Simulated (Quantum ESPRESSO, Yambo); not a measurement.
## Cu2O (Cuprite): G0W0 in Yambo against the bands

Wanted: the cheapest bands that holds the gap of Cu2O (Cuprite).

Main program and level: Yambo 5.3.0; LDA and many-body steps on it, plane waves.

This is a report of a sequence of runs, with most program output left out.

The database entry behind the starting cell differs from later determinations by our own check (0.1 to 0.3 % short, probably kX units), so it need not match the best structure at ambient conditions.

In doubt: a PseudoDojo file used here is known to give poor structures and forces, which bears on pressures, cells, forces and phonons.

### 1. The structure

The structure is cubic, space group Pn-3m (No. 224). The conventional cell has a = 4.260 Å, b = 4.260 Å, c = 4.260 Å, α = 90.00°, β = 90.00°, γ = 90.00°. Nearest to Cu lie 2 O at 1.84 Å. Nearest to O lie 4 Cu at 1.84 Å. Farther neighbours and most contacts between anions are not listed.

As a file:

```cif
data_structure
_symmetry_space_group_name_H-M 'P 1'
_symmetry_Int_Tables_number 1
_cell_length_a 4.2600
_cell_length_b 4.2600
_cell_length_c 4.2600
_cell_angle_alpha 90.000
_cell_angle_beta 90.000
_cell_angle_gamma 90.000
_cell_volume 77.31
loop_
_atom_site_label
_atom_site_type_symbol
_atom_site_fract_x
_atom_site_fract_y
_atom_site_fract_z
_atom_site_occupancy
Cu1 Cu 0.25000 0.25000 0.25000 1
Cu2 Cu 0.25000 0.75000 0.75000 1
Cu3 Cu 0.75000 0.75000 0.25000 1
Cu4 Cu 0.75000 0.25000 0.75000 1
O5 O 0.00000 0.00000 0.00000 1
O6 O 0.50000 0.50000 0.50000 1
```

The cell and positions come from the Crystallography Open Database and are kept as given unless a step says otherwise.

### 2. 62 bands

This step: Yambo 5.3.0; G0W0 on LDA, plane waves, norm-conserving pseudopotentials.

Now the one-shot GW correction: screening in the RPA, then the self-energy of the levels asked for.

The input, gw1.in:

```
HF_and_locXC
gw0
dyson
ppa
em1d
rim_cut
RandQpts= 1000000
RandGvec= 1 RL
EXXRLvcs= 76 Ry
VXCRLvcs= 304 Ry
Chimod= "HARTREE"
% BndsRnXp
 1 | 62 |
%
NGsBlkXp= 9 Ry
% LongDrXp
 1 | 1 | 1 |
%
% GbndRnge
 1 | 62 |
%
DysSolver= "n"
ExtendOut
PPAPntXp= 27.21138 eV
% QPkrange
 1 | 1 | 43 | 46 |
%
```

On the command line:

```sh
$ OMP_NUM_THREADS=2 mpirun -n 4 yambo -F gw1.in -J gw1 -C gw1 > gw1.log
```

Run time: 29 s. Hardware: 4 MPI ranks of Arm Neoverse V2, shared host; peak memory 2.7 GiB.

This step gave:

- G0W0 gap on the points computed: 1.340 eV
- starting gap on the mesh: 0.5079 eV
- k of the valence top: 0, 0, 0
- k of the conduction bottom: 0, 0, 0
- least direct G0W0 gap on the computed points: 1.340 eV
- Z at the valence top: 0.6878
- Z at the conduction bottom: 0.6999

The gap on the mesh goes from 0.51 eV to 1.34 eV, a correction of +0.83 eV.

### 3. 84 bands

The input, gw2.in:

```
HF_and_locXC
gw0
dyson
ppa
em1d
rim_cut
RandQpts= 1000000
RandGvec= 1 RL
EXXRLvcs= 76 Ry
VXCRLvcs= 304 Ry
Chimod= "HARTREE"
% BndsRnXp
 1 | 84 |
%
NGsBlkXp= 9 Ry
% LongDrXp
 1 | 1 | 1 |
%
% GbndRnge
 1 | 84 |
%
DysSolver= "n"
ExtendOut
PPAPntXp= 27.21138 eV
% QPkrange
 1 | 1 | 43 | 46 |
%
```

On the command line:

```sh
$ OMP_NUM_THREADS=2 mpirun -n 4 yambo -F gw2.in -J gw2 -C gw2 > gw2.log
```

The job ended after 53 s (4 MPI ranks; peak memory 2.7 GiB; 6.2 min of CPU time).

Numbers from this step:

```
G0W0 gap on the points computed              : 1.364 eV
starting gap on the mesh                     : 0.5079 eV
k of the valence top                         : 0, 0, 0
k of the conduction bottom                   : 0, 0, 0
least direct G0W0 gap on the computed points : 1.364 eV
Z at the valence top                         : 0.7163
Z at the conduction bottom                   : 0.7264
```

Against the run before, the gap moves by +0.025 eV.

### 4. 125 bands

The input, gw3.in:

```
HF_and_locXC
gw0
dyson
ppa
em1d
rim_cut
RandQpts= 1000000
RandGvec= 1 RL
EXXRLvcs= 76 Ry
VXCRLvcs= 304 Ry
Chimod= "HARTREE"
% BndsRnXp
 1 | 125 |
%
NGsBlkXp= 9 Ry
% LongDrXp
 1 | 1 | 1 |
%
% GbndRnge
 1 | 125 |
%
DysSolver= "n"
ExtendOut
PPAPntXp= 27.21138 eV
% QPkrange
 1 | 1 | 43 | 46 |
%
```

On the command line:

```sh
$ OMP_NUM_THREADS=2 mpirun -n 4 yambo -F gw3.in -J gw3 -C gw3 > gw3.log
```

Wall time 98 s (4 MPI ranks); peak memory 2.7 GiB; 12 min of CPU time.

This step gave:

| Item | Value |
| --- | --- |
| G0W0 gap on the points computed | 1.349 eV |
| starting gap on the mesh | 0.5079 eV |
| k of the valence top | 0, 0, 0 |
| k of the conduction bottom | 0, 0, 0 |
| least direct G0W0 gap on the computed points | 1.349 eV |

Against the run before, the gap moves by −0.015 eV.

### 5. 193 bands

The input, gw4.in:

```
HF_and_locXC
gw0
dyson
ppa
em1d
rim_cut
RandQpts= 1000000
RandGvec= 1 RL
EXXRLvcs= 76 Ry
VXCRLvcs= 304 Ry
Chimod= "HARTREE"
% BndsRnXp
 1 | 193 |
%
NGsBlkXp= 9 Ry
% LongDrXp
 1 | 1 | 1 |
%
% GbndRnge
 1 | 193 |
%
DysSolver= "n"
ExtendOut
PPAPntXp= 27.21138 eV
% QPkrange
 1 | 1 | 43 | 46 |
%
```

On the command line:

```sh
$ OMP_NUM_THREADS=2 mpirun -n 4 yambo -F gw4.in -J gw4 -C gw4 > gw4.log
```

Run time: 2.8 min. Hardware: 4 MPI ranks; peak memory 2.7 GiB.

Numbers from this step:

| Property | Result |
| --- | --- |
| G0W0 gap on the points computed | 1.359 eV |
| starting gap on the mesh | 0.5079 eV |
| k of the valence top | 0, 0, 0 |
| k of the conduction bottom | 0, 0, 0 |
| least direct G0W0 gap on the computed points | 1.359 eV |

Against the run before, the gap moves by +0.010 eV.

### 6. 274 bands

The input, gw5.in:

```
HF_and_locXC
gw0
dyson
ppa
em1d
rim_cut
RandQpts= 1000000
RandGvec= 1 RL
EXXRLvcs= 76 Ry
VXCRLvcs= 304 Ry
Chimod= "HARTREE"
% BndsRnXp
 1 | 274 |
%
NGsBlkXp= 9 Ry
% LongDrXp
 1 | 1 | 1 |
%
% GbndRnge
 1 | 274 |
%
DysSolver= "n"
ExtendOut
PPAPntXp= 27.21138 eV
% QPkrange
 1 | 1 | 43 | 46 |
%
```

On the command line:

```sh
$ OMP_NUM_THREADS=2 mpirun -n 4 yambo -F gw5.in -J gw5 -C gw5 > gw5.log
```

It took 4.3 min on 4 MPI ranks; peak memory 2.8 GiB; 31 min of CPU time.

This step gave:

* G0W0 gap on the points computed: 1.361 eV
* starting gap on the mesh: 0.5079 eV
* k of the valence top: 0, 0, 0
* k of the conduction bottom: 0, 0, 0
* least direct G0W0 gap on the computed points: 1.361 eV

Against the run before, the gap moves by +0.002 eV.

### 7. 366 bands

The input, gw6.in:

```
HF_and_locXC
gw0
dyson
ppa
em1d
rim_cut
RandQpts= 1000000
RandGvec= 1 RL
EXXRLvcs= 76 Ry
VXCRLvcs= 304 Ry
Chimod= "HARTREE"
% BndsRnXp
 1 | 366 |
%
NGsBlkXp= 9 Ry
% LongDrXp
 1 | 1 | 1 |
%
% GbndRnge
 1 | 366 |
%
DysSolver= "n"
ExtendOut
PPAPntXp= 27.21138 eV
% QPkrange
 1 | 1 | 43 | 46 |
%
```

On the command line:

```sh
$ OMP_NUM_THREADS=2 mpirun -n 4 yambo -F gw6.in -J gw6 -C gw6 > gw6.log
```

The job ended after 5.9 min (4 MPI ranks; peak memory 3 GiB; 43 min of CPU time).

Numbers from this step:

```
G0W0 gap on the points computed              : 1.360 eV
starting gap on the mesh                     : 0.5079 eV
k of the valence top                         : 0, 0, 0
k of the conduction bottom                   : 0, 0, 0
least direct G0W0 gap on the computed points : 1.360 eV
```

Against the run before, the gap moves by −0.001 eV.

### 8. Side by side

Times are wall times on 4 MPI ranks of Arm Neoverse V2, shared host, good to a factor of about two.

```
      run   mesh  bands  screening cutoff (eV)  DFT gap (eV)  gap on the mesh (eV)  direct (eV)     time
 62 bands  4×4×4     62                  122.5         0.508                 1.340        1.340     29 s
 84 bands  4×4×4     84                  122.5         0.508                 1.364        1.364     53 s
125 bands  4×4×4    125                  122.5         0.508                 1.349        1.349     98 s
193 bands  4×4×4    193                  122.5         0.508                 1.359        1.359  2.8 min
274 bands  4×4×4    274                  122.5         0.508                 1.361        1.361  4.3 min
366 bands  4×4×4    366                  122.5         0.508                 1.360        1.360  5.9 min
```

### 9. Results

```yaml
62_bands: 1.340 eV
84_bands: 1.364 eV
125_bands: 1.349 eV
193_bands: 1.359 eV
274_bands: 1.361 eV
366_bands: 1.360 eV
known_limits: not at the basis limit; d shell near the gap, gap tends to lie low; coarse k mesh
```

The setting moved: bands. From 62 bands to 366 bands the gap moves by +0.02 eV, for 12 times the time. It holds to 0.03 eV from 62 bands on. Bands and screening cutoff are coupled, so a series along one setting does not show full convergence. Bands and cutoff are finite, so the gap is not at the basis limit. The miss can reach some tenths of an eV and take either sign; the mesh is an error of its own. In the G0W0 runs levels were corrected at 1 k point alone, so a gap called «on the mesh» is the least over those, and an edge elsewhere would be missed. The 4×4×4 mesh is coarse for this cell, which bears on the long-range parts of exchange and screening. A d shell, filled or nearly so, lies near the gap. One-shot GW converges very slowly in bands there, not always from below, and on a semilocal start the gap tends to come out low; starts rich in exact exchange can overshoot instead.

[Paths, hosts, dates, memory and timing lines, banners, echoed tables and standing remarks are left out of the program output.]

[Logs are printed without paths, hosts, clocks, repeated set-up lines and the standing remarks that a program may print on its own settings, such as how far it seeks lower states.]

[Runs of the session that timed out or met a known fault of the program may be left out.]

[Hosts, paths, dates, database ids (printed as entryN), source tags and the programs' standing remarks are cut or masked in the printed files.]

[This study's Quantum ESPRESSO runs used version 7.5.]
